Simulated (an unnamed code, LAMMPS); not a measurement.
# Aqueous Cs+ and SO4 2-, 1.9 mol of salt per kg of water at 330 K (94 atoms): cost and accuracy of settings

One fixed geometry of aqueous Cs+ and SO4 2-, 1.9 mol of salt per kg of water at 330 K (94 atoms) is solved on a ladder of settings. A setting counts as converged where the r.m.s. difference of forces stays under 1 % of the r.m.s. force.

Program: the unnamed code. Level of theory: Kohn-Sham DFT, PBE+D4, PAW (set soft_2), plane waves. Results are calculated unless marked as measured.

This is a report of a sequence of runs, with most program output left out.

### 1. Set-up

The cell holds 94 atoms: 33 O, 1 S, 58 H and 2 Cs. Cell: a = 9.892 Å, b = 9.892 Å, c = 9.892 Å, α = 90.0°, β = 90.0°, γ = 90.0°. 29 H2O, 2 Cs+, 1 SO4 2- placed at random, at 1.52 g/cm³; overlaps pushed apart, then 10 ps at 420 K with Joung-Cheatham ions (J. Phys. Chem. B 112, 9020 (2008)); MMFF94 bonds, angles, torsions, charges and radii (Halgren, J. Comput. Chem. 17, 490 (1996)) in harmonic and 12-6 forms; SPC/E water (Berendsen, Grigera and Straatsma, J. Phys. Chem. 91, 6269 (1987)). Snapshot after 20 ps at 330 K and fixed volume.

Limits known from the start: The network of contacts between molecules at the start is that of the classical potential that made the cell, and needn't be the one that DFT or experiment would give. The concentration wasn't checked against solubility and may exceed it. The density was typed from a rule of thumb and may lie off the real one at this temperature. Only the Γ point is sampled in the main run, in a cell whose shortest periodic width is 10 Å. Spin–orbit coupling is left out, which matters for the levels of the heavy elements.

### 2. Making the structure

A classical potential supplies the starting structure, since it reaches far longer times than DFT.

This step: classical MD, Joung-Cheatham ions (J. Phys. Chem. B 112, 9020 (2008)); MMFF94 bonds, angles, torsions, charges and radii (Halgren, J. Comput. Chem. 17, 490 (1996)) in harmonic and 12-6 forms; SPC/E water (Berendsen, Grigera and Straatsma, J. Phys. Chem. 91, 6269 (1987)) (LAMMPS 22 Jul 2025 - Update 4).

The input, in.lmp:

```
# aqueous Cs+ and SO4 2-, 1.9 mol of salt per kg of water
units real
atom_style full
boundary p p p
bond_style harmonic
angle_style harmonic
dihedral_style opls
improper_style harmonic
special_bonds lj 0 0 0.5 coul 0 0 0.75
read_data data.lmp
neigh_modify delay 0 every 1 check yes one 4000
comm_modify cutoff 12.0
timestep 0.5
thermo_style custom step time temp pe press density
thermo_modify norm yes
# push overlapping molecules apart
pair_style soft 2.6
pair_coeff * * 0.0
variable a equal ramp(1,60)
fix ad all adapt 1 pair soft a * * v_a
velocity all create 420 873267 mom yes dist gaussian
fix lim all nve/limit 0.03
fix lan all langevin 420 420 50 873268 zero yes
thermo 1000
run 3000 post no
unfix ad
pair_style lj/cut/coul/long 8.9
pair_modify mix arithmetic tail yes
pair_coeff 1 1 0.0763 3.0960   # O
pair_coeff 2 2 0.2681 3.4180   # S
pair_coeff 3 3 0.1553 3.1660   # O
pair_coeff 4 4 0.0000 1.0000   # H
pair_coeff 5 5 0.0899 3.6010   # Cs
kspace_style pppm 1.0e-4
# [... 18 lines left out ...]
compute msd all msd com yes
thermo 5000
fix md all nvt temp 330 330 100
run 20000 post no
print "== T330: mean square displacement over the hold $(c_msd[4]:%.2f) A^2"
unfix md
uncompute msd
write_dump all custom T330.dump id type xs ys zs modify sort id
```

Command:

```console
$ lmp -in in.lmp -log none -nocite
```

The input also reads data.lmp (atoms, bonds and types; not printed here).

### 3. Plane-wave single point

The first run fixes the reference, at a cutoff of 420 eV.

The input, input.yaml:

```yaml
crystal:
  lattice:
    - [9.89209, 0.0, 0.0]
    - [0.0, 9.89209, 0.0]
    - [0.0, 0.0, 9.89209]
  atoms:
    - { symbol: O, position: [0.53645, 0.38064, 0.20999] }
    - { symbol: S, position: [0.50158, 0.40515, 0.34903] }
    - { symbol: O, position: [0.35548, 0.42921, 0.35557] }
    - { symbol: O, position: [0.52873, 0.2986, 0.44768] }
    - { symbol: O, position: [0.56569, 0.52713, 0.39317] }
    - { symbol: O, position: [0.10092, 0.97226, 0.67089] }
    - { symbol: H, position: [0.10101, 0.00638, 0.76606] }
    - { symbol: H, position: [0.09472, 0.05043, 0.60709] }
    - { symbol: O, position: [0.30599, 0.59737, 0.84786] }
    - { symbol: H, position: [0.36027, 0.5298, 0.89989] }
    - { symbol: H, position: [0.35731, 0.62557, 0.76546] }
    - { symbol: O, position: [0.26156, 0.96268, 0.12443] }
    - { symbol: H, position: [0.29723, 0.00283, 0.21008] }
    - { symbol: H, position: [0.30246, 0.8713, 0.11045] }
    - { symbol: O, position: [0.36406, 0.10645, 0.35733] }
    - { symbol: H, position: [0.27738, 0.15353, 0.3352] }
    - { symbol: H, position: [0.43411, 0.17487, 0.38242] }
    - { symbol: O, position: [0.74804, 0.1889, 0.86756] }
    - { symbol: H, position: [0.8265, 0.20868, 0.80697] }
    - { symbol: H, position: [0.66512, 0.23374, 0.83104] }
    - { symbol: O, position: [0.99304, 0.72504, 0.32185] }
    - { symbol: H, position: [0.94413, 0.65117, 0.37052] }
    - { symbol: H, position: [0.95782, 0.81469, 0.35255] }
    - { symbol: O, position: [0.41844, 0.10716, 0.92554] }
    - { symbol: H, position: [0.36402, 0.07419, 0.0041] }
    - { symbol: H, position: [0.38015, 0.06956, 0.83987] }
    - { symbol: O, position: [0.88899, 0.51652, 0.92055] }
    - { symbol: H, position: [0.94969, 0.58028, 0.97025] }
    - { symbol: H, position: [0.80015, 0.51038, 0.9684] }
    - { symbol: O, position: [0.55513, 0.30988, 0.70787] }
    - { symbol: H, position: [0.474, 0.36314, 0.73616] }
    - { symbol: H, position: [0.56029, 0.3074, 0.60694] }
    - { symbol: O, position: [0.61311, 0.76712, 0.31931] }
    - { symbol: H, position: [0.5261, 0.8131, 0.29617] }
    - { symbol: H, position: [0.59364, 0.67678, 0.36027] }
    - { symbol: O, position: [0.10969, 0.0357, 0.91619] }
    - { symbol: H, position: [0.09369, 0.1355, 0.91419] }
    - { symbol: H, position: [0.17713, 0.01383, 0.98825] }
    - { symbol: O, position: [0.1473, 0.26418, 0.26204] }
    - { symbol: H, position: [0.21858, 0.31481, 0.31279] }
    - { symbol: H, position: [0.14644, 0.2947, 0.16568] }
    - { symbol: O, position: [0.79138, 0.68599, 0.70493] }
    - { symbol: H, position: [0.8906, 0.6679, 0.71187] }
    - { symbol: H, position: [0.74087, 0.61881, 0.76109] }
    - { symbol: O, position: [0.4129, 0.75104, 0.03672] }
    - { symbol: H, position: [0.39173, 0.7015, 0.12226] }
    - { symbol: H, position: [0.35413, 0.71623, 0.9622] }
    - { symbol: O, position: [0.40567, 0.3902, 0.99119] }
    - { symbol: H, position: [0.44058, 0.30397, 0.95165] }
    - { symbol: H, position: [0.44808, 0.40537, 0.08169] }
    - { symbol: O, position: [0.72255, 0.14304, 0.12965] }
    - { symbol: H, position: [0.7487, 0.16727, 0.03505] }
    - { symbol: H, position: [0.66272, 0.21516, 0.16758] }
    - { symbol: O, position: [0.82952, 0.96984, 0.31257] }
    - { symbol: H, position: [0.79109, 0.03523, 0.24574] }
    - { symbol: H, position: [0.76694, 0.89105, 0.32243] }
    - { symbol: O, position: [0.07829, 0.67668, 0.69278] }
    - { symbol: H, position: [0.06867, 0.7761, 0.67719] }
    - { symbol: H, position: [0.16815, 0.65775, 0.73505] }
    - { symbol: O, position: [0.18764, 0.41468, 0.57575] }
    - { symbol: H, position: [0.25029, 0.44085, 0.50085] }
    - { symbol: H, position: [0.11977, 0.48821, 0.59015] }
    - { symbol: O, position: [0.99502, 0.73836, 0.03435] }
    - { symbol: H, position: [0.00727, 0.71129, 0.13098] }
    - { symbol: H, position: [0.01752, 0.83634, 0.0237] }
    - { symbol: O, position: [0.1437, 0.30936, 0.96406] }
    - { symbol: H, position: [0.0962, 0.38339, 0.91424] }
    - { symbol: H, position: [0.24354, 0.32464, 0.95995] }
    - { symbol: O, position: [0.27782, 0.66006, 0.26167] }
    - { symbol: H, position: [0.32541, 0.58116, 0.30326] }
    - { symbol: H, position: [0.18018, 0.65811, 0.28778] }
    - { symbol: O, position: [0.94736, 0.35965, 0.71749] }
    - { symbol: H, position: [0.04576, 0.37643, 0.70151] }
    - { symbol: H, position: [0.91586, 0.41566, 0.79553] }
    - { symbol: O, position: [0.64958, 0.91087, 0.62395] }
    - { symbol: H, position: [0.55277, 0.88206, 0.6279] }
    - { symbol: H, position: [0.70922, 0.82943, 0.62936] }
    - { symbol: O, position: [0.3369, 0.91256, 0.54599] }
    [... 10 atom lines left out ...]
    - { symbol: H, position: [0.47565, 0.58649, 0.55889] }
    - { symbol: O, position: [0.07772, 0.17883, 0.50006] }
    - { symbol: H, position: [0.11641, 0.26994, 0.52061] }
    - { symbol: H, position: [0.06975, 0.16742, 0.39994] }
    - { symbol: Cs, position: [0.78974, 0.2129, 0.49644] }
    - { symbol: Cs, position: [0.66384, 0.88905, 0.94939] }
kpoints:
  mp_grid: { grid: [1, 1, 1] }
hamiltonian:
  xc: pbe
  dispersion: d4
scf:
  occupations: { method: gaussian, width: 0.025 }
output:
  forces: true
  stress: true
  populations: true
  dos:
    method: { smearing: { sigma: 0.15 } }
    de: 0.1
    projected: { site_lists: { Cs: [Cs], H: [H], O: [O], S: [S] } }
  eigenvalues: true
  bader: true
  write_density: true
  write_potential: true
  volumetric_format: npy
```

Command:

```console
$ dft run input.yaml --threads 4 --pin off --max-ram 8192MiB --backend cpu --events-out ev --progress --plain --runs-dir out
```

Wall time 5.5 min (4 threads of Arm Neoverse V1, shared host); peak memory 1.1 GiB.

The program notes that the dispersion model switches parameters near this geometry.

Read from the output:

```
free energy                                      : -31905.7290 eV
free energy per atom                             : -339.4226 eV/atom
SCF cycles                                       : 9
pressure                                         : -0.01166 GPa
r.m.s. force component                           : 0.6462 eV/Å
longest force                                    : 3.369 eV/Å
Fermi energy                                     : 1.021 eV
gap (highest filled to lowest empty level) : 4.241 eV
spilling of the projection                       : 0.01144
```

The r.m.s. force component of 0.65 eV/Å and the pressure of -0.012 GPa set the scale for the differences below.

### 4. Accuracy high

The program's preset is set to high. The cutoff stays at 420 eV, so this doesn't test the plane-wave basis.

input.yaml: that of step 3 with these lines changed.

```diff
@@ -23,5 +23,2 @@
   eigenvalues: true
-  bader: true
-  write_density: true
-  write_potential: true
-  volumetric_format: npy
+accuracy: high
```

Elapsed: 14 s, on 4 threads; peak memory 1.1 GiB; 53 s of CPU time.

Forces differ from the reference by 0.008 meV/Å r.m.s., 0.0012 % of their size, well within a tolerance of 1 %.

### 5. Functional HSE06+D4

HSE06 mixes in a quarter of exact exchange at short range, which counters self-interaction, at a higher cost. Besides, the parameters of the dispersion term change with the functional.

This step: Kohn-Sham DFT, HSE06+D4, PAW (set soft_2), plane waves (unnamed code).

input.yaml, the sections that differ from step 4:

```yaml
hamiltonian:
  xc: hse06
  dispersion: d4
output:
  forces: true
  stress: true
  populations: intrinsic
  dos:
    method: { smearing: { sigma: 0.08 } }
    de: 0.1
    projected: { site_lists: { Cs: [Cs], H: [H], O: [O], S: [S] } }
  eigenvalues: true
# crystal, kpoints, scf: as in step 4
# accuracy: removed
```

It took 1.8 min on 4 threads; peak memory 2.2 GiB.

The program notes that the exchange threshold is loose for the stress and the SCF threshold is loose for the stress.

Forces differ from the reference by 365 meV/Å r.m.s., 57 % of their size; the pressure by -2.4 GPa and the gap by +1.8 eV. The program warns that the dispersion model switches parameters near this geometry, so part of the change in forces and pressure may be an artefact.

Numbers from this run:

```yaml
free_energy: -31910.4018 eV
free_energy_per_atom: -339.4724 eV/atom
scf_cycles: 15
pressure: -2.425 GPa
r_m_s_force_component: 0.8434 eV/Å
longest_force: 3.466 eV/Å
fermi_energy: 0.526 eV
spacing_of_highest_filled_and_lowest_empty_level: 6.072 eV
```

Length of the force by element and coordination:

```csv
element,coordination,atoms,mean length of the force (eV/Å),spread,least,most
Cs,all,2,0.727,0.474,0.253,1.20
Cs,6,1,0.253,0,0.253,0.253
Cs,7,1,1.20,0,1.20,1.20
H,all,58,1.49,0.349,0.796,2.10
O,all,33,1.19,0.369,0.510,2.34
O,1,3,1.86,0.624,0.981,2.34
O,2,19,1.11,0.276,0.510,1.56
O,3,10,1.13,0.191,0.824,1.43
O,4,1,1.20,0,1.20,1.20
S,all,1,3.47,0,3.47,3.47
```

Intrinsic-atomic-orbital charges by element and coordination:

```csv
element,coordination,atoms,mean charge (e),spread,least,most
Cs,all,2,0.908,0.0059,0.902,0.914
Cs,6,1,0.902,0,0.902,0.902
Cs,7,1,0.914,0,0.914,0.914
H,all,58,0.386,0.0098,0.361,0.408
O,all,33,-0.811,0.0483,-0.941,-0.756
O,1,3,-0.922,0.0173,-0.941,-0.899
O,2,19,-0.796,0.039,-0.933,-0.760
O,3,10,-0.805,0.0233,-0.846,-0.756
O,4,1,-0.831,0,-0.831,-0.831
S,all,1,2.57,0,2.57,2.57
```

States in the cell by windows of 1 eV, zero at the Fermi level; the larger projections on atomic orbitals stand beside the total:

```csv
from (eV),to (eV),total,O p,H s,Cs p
-18,-14,0.0,0.0,0.0,0.0
-14,-13,2.0,0.9,0.2,0.0
-13,-12,0.0,0.0,0.0,0.0
-12,-11,6.0,3.8,1.2,0.1
-11,-10,24.7,16.8,6.9,0.2
-10,-9,30.6,21.1,7.8,0.5
-9,-8,14.7,3.7,0.8,9.8
-8,-7,13.6,10.6,1.2,0.4
-7,-6,23.1,18.9,1.6,0.3
-6,-5,25.8,22.7,0.9,0.2
-5,-4,37.9,36.6,0.2,0.2
-4,-3,31.0,30.3,0.1,0.2
-3,-2,0.7,0.6,0.0,0.0
-2,2,0.0,0.0,0.0,0.0
2,3,0.4,0.0,0.2,0.0
3,4,1.6,0.0,0.7,0.0
4,5,5.4,0.4,2.9,0.0
```

The curve was stored every 0.100 eV, coarse against its broadening of 0.08 eV, so these counts are rough.

Between -26 and -18 eV lie 68 more states.

The levels nearest the highest filled one (over half full), pooled over k-points and spins:

```csv
level less the highest filled one (eV),occupation
-0.461,2
-0.381,2
-0.364,2
-0.268,2
-0.226,2
0,2
6.07,0
7.64,0
7.86,0
7.99,0
8.17,0
8.26,0
```

### 6. Own harder PAW set (930 eV)

The potentials are swapped, which tests an error that a higher cutoff doesn't remove. Both sets freeze the same number of core electrons. Besides, the cutoff goes from 420 to 930 eV.

This step: Kohn-Sham DFT, PBE+D4, PAW (dft set), plane waves (unnamed code).

input.yaml: that of step 5 with these lines changed.

```diff
@@ -10,4 +10,5 @@
 hamiltonian:
-  xc: hse06
+  xc: pbe
   dispersion: d4
+  pseudopotentials: { kind: paw, source: dft }
 scf:
@@ -17,3 +18,3 @@
   stress: true
-  populations: intrinsic
+  populations: true
   dos:
```

The job ended after 46 s (4 threads; peak memory 3.3 GiB).

Keys that differ from the reference: hamiltonian.pseudopotentials.kind = "paw" and hamiltonian.pseudopotentials.source = "dft".

Forces differ from the reference by 11 meV/Å r.m.s., 1.8 % of their size; the pressure by -0.059 GPa and the gap by +0.0052 eV.

### 7. Cutoff 200 eV

The basis is cut, and this run measures the price in accuracy. It goes from 420 to 200 eV.

This step: Kohn-Sham DFT, PBE+D4, PAW (set soft_2), plane waves (unnamed code).

input.yaml, the sections that differ from step 6:

```yaml
hamiltonian:
  xc: pbe
  dispersion: d4
output:
  forces: true
  stress: true
  populations: intrinsic
  dos:
    method: { smearing: { sigma: 0.1 } }
    de: 0.1
    projected: { site_lists: { Cs: [Cs], H: [H], O: [O], S: [S] } }
  eigenvalues: true
basis:
  ecutwfc: "200 eV"
# crystal, kpoints, scf: as in step 6
```

Elapsed: 6.4 s, on 4 threads; peak memory 0.54 GiB; 24 s of CPU time.

The program notes that the cutoff lies under the one recommended for these potentials.

Forces differ from the reference by 583 meV/Å r.m.s., 90 % of their size, far over a tolerance of 1 %; the energy by +2358 meV/atom, the pressure by -2.9 GPa and the gap by -0.42 eV. The setting is coarser than the default on purpose.

### 8. Functional PBE0+D4

PBE0 mixes in a quarter of exact exchange at all ranges. Besides, the parameters of the dispersion term change with the functional.

This step: Kohn-Sham DFT, PBE0+D4, PAW (set soft_2), plane waves (unnamed code).

input.yaml, the sections that differ from step 7:

```yaml
hamiltonian:
  xc: pbe0
  dispersion: d4
output:
  forces: true
  stress: true
  populations: intrinsic
  dos:
    method: { smearing: { sigma: 0.08 } }
    de: 0.1
    projected: { site_lists: { Cs: [Cs], H: [H], O: [O], S: [S] } }
  eigenvalues: true
# crystal, kpoints, scf: as in step 7
# basis: removed
```

Elapsed: 1.8 min, on 4 threads; peak memory 2.2 GiB; 6.6 min of CPU time.

Forces differ from the reference by 367 meV/Å r.m.s., 57 % of their size; the pressure by -2.5 GPa and the gap by +2.6 eV. The program warns that the dispersion model switches parameters near this geometry, so part of the change in forces and pressure may be an artefact.

### 9. K-mesh 2×2×2

Large cells are often run on few k-points; this run checks whether the reference had enough.

This step: Kohn-Sham DFT, PBE+D4, PAW (set soft_2), plane waves (unnamed code).

input.yaml, the sections that differ from step 8:

```yaml
kpoints:
  mp_grid: { grid: [2, 2, 2] }
hamiltonian:
  xc: pbe
  dispersion: d4
output:
  forces: true
  stress: true
  populations: intrinsic
  dos:
    method: { smearing: { sigma: 0.1 } }
    de: 0.1
    projected: { site_lists: { Cs: [Cs], H: [H], O: [O], S: [S] } }
  eigenvalues: true
# crystal, scf: as in step 8
```

Wall time 74 s (4 threads); peak memory 4.8 GiB; 4.9 min of CPU time.

Forces differ from the reference by 4.0 meV/Å r.m.s., 0.62 % of their size, within a tolerance of 1 %; the energy by -0.64 meV/atom and the pressure by -0.021 GPa.

### 10. Support functions low

The cell is solved in localised support functions.

This step: Kohn-Sham DFT, PBE+D4, PAW (set soft_2), localised support functions (low) (unnamed code).

input.yaml, the sections that differ from step 9:

```yaml
kpoints:
  mp_grid: { grid: [1, 1, 1] }
scf:
  occupations: { method: gaussian, width: 0.025 }
  eigensolver: { kind: { support_functions: { accuracy: low } } }
  max_iter: 150
output:
  forces: true
  stress: true
  populations: true
  dos:
    method: { smearing: { sigma: 0.1 } }
    de: 0.1
    projected: { site_lists: { Cs: [Cs], H: [H], O: [O], S: [S] } }
  eigenvalues: true
# crystal, hamiltonian: as in step 9
```

Elapsed: 79 s, on 4 threads; peak memory 1.8 GiB.

The program notes that the band table was not solved further than the SCF left it and it switched symmetry off.

Keys that differ from the reference: support_functions.accuracy = "low" and scf.max_iter = 150.

Forces differ from the reference by 12 meV/Å r.m.s., 1.8 % of their size, over a tolerance of 1 %; the energy by -5.7 meV/atom and the pressure by -0.072 GPa.

### 11. Dispersion D3(BJ)+ATM

One dispersion term is swapped for another; the reference holds D4. Such a term doesn't depend on the density, so the levels stay.

This step: Kohn-Sham DFT, PBE+D3(BJ) with three-body term, PAW (set soft_2), plane waves (unnamed code).

input.yaml, the sections that differ from step 10:

```yaml
hamiltonian:
  xc: pbe
  dispersion: d3bjatm
scf:
  occupations: { method: gaussian, width: 0.025 }
output:
  forces: true
  stress: true
  populations: intrinsic
  dos:
    method: { smearing: { sigma: 0.15 } }
    de: 0.1
    projected: { site_lists: { Cs: [Cs], H: [H], O: [O], S: [S] } }
  eigenvalues: true
# crystal, kpoints: as in step 10
```

Wall time 11 s (4 threads); peak memory 1.1 GiB; 44 s of CPU time.

Forces differ from the reference by 5.6 meV/Å r.m.s., 0.87 % of their size.

### 12. A repeat

The input is that of the reference in all keys that bear on the result, so the run is a repeat.

This step: Kohn-Sham DFT, PBE+D4, PAW (set soft_2), plane waves (unnamed code).

input.yaml: that of step 11 with these lines changed.

```diff
@@ -11,3 +11,3 @@
   xc: pbe
-  dispersion: d3bjatm
+  dispersion: d4
 scf:
@@ -17,3 +17,3 @@
   stress: true
-  populations: intrinsic
+  populations: true
   dos:
```

Run time: 12 s. Hardware: 4 threads; peak memory 1.1 GiB.

Forces differ from the reference by 0 meV/Å r.m.s., 0 % of their size.

(Continued in part 2 of 2.)

[Logs are printed without paths, hosts, clocks, repeated set-up lines and the standing remarks that a program may print on its own settings, such as how far it seeks lower states.]

[Hosts, paths, dates, database ids (printed as entryN), source tags and the programs' standing remarks are cut or masked in the printed files.]

[The MMFF94 radii named for the starting cell were scaled by 0.96; in molecules described by MMFF94, hydrogen bound to N, O or S took a small fixed 12-6 site in their place.]
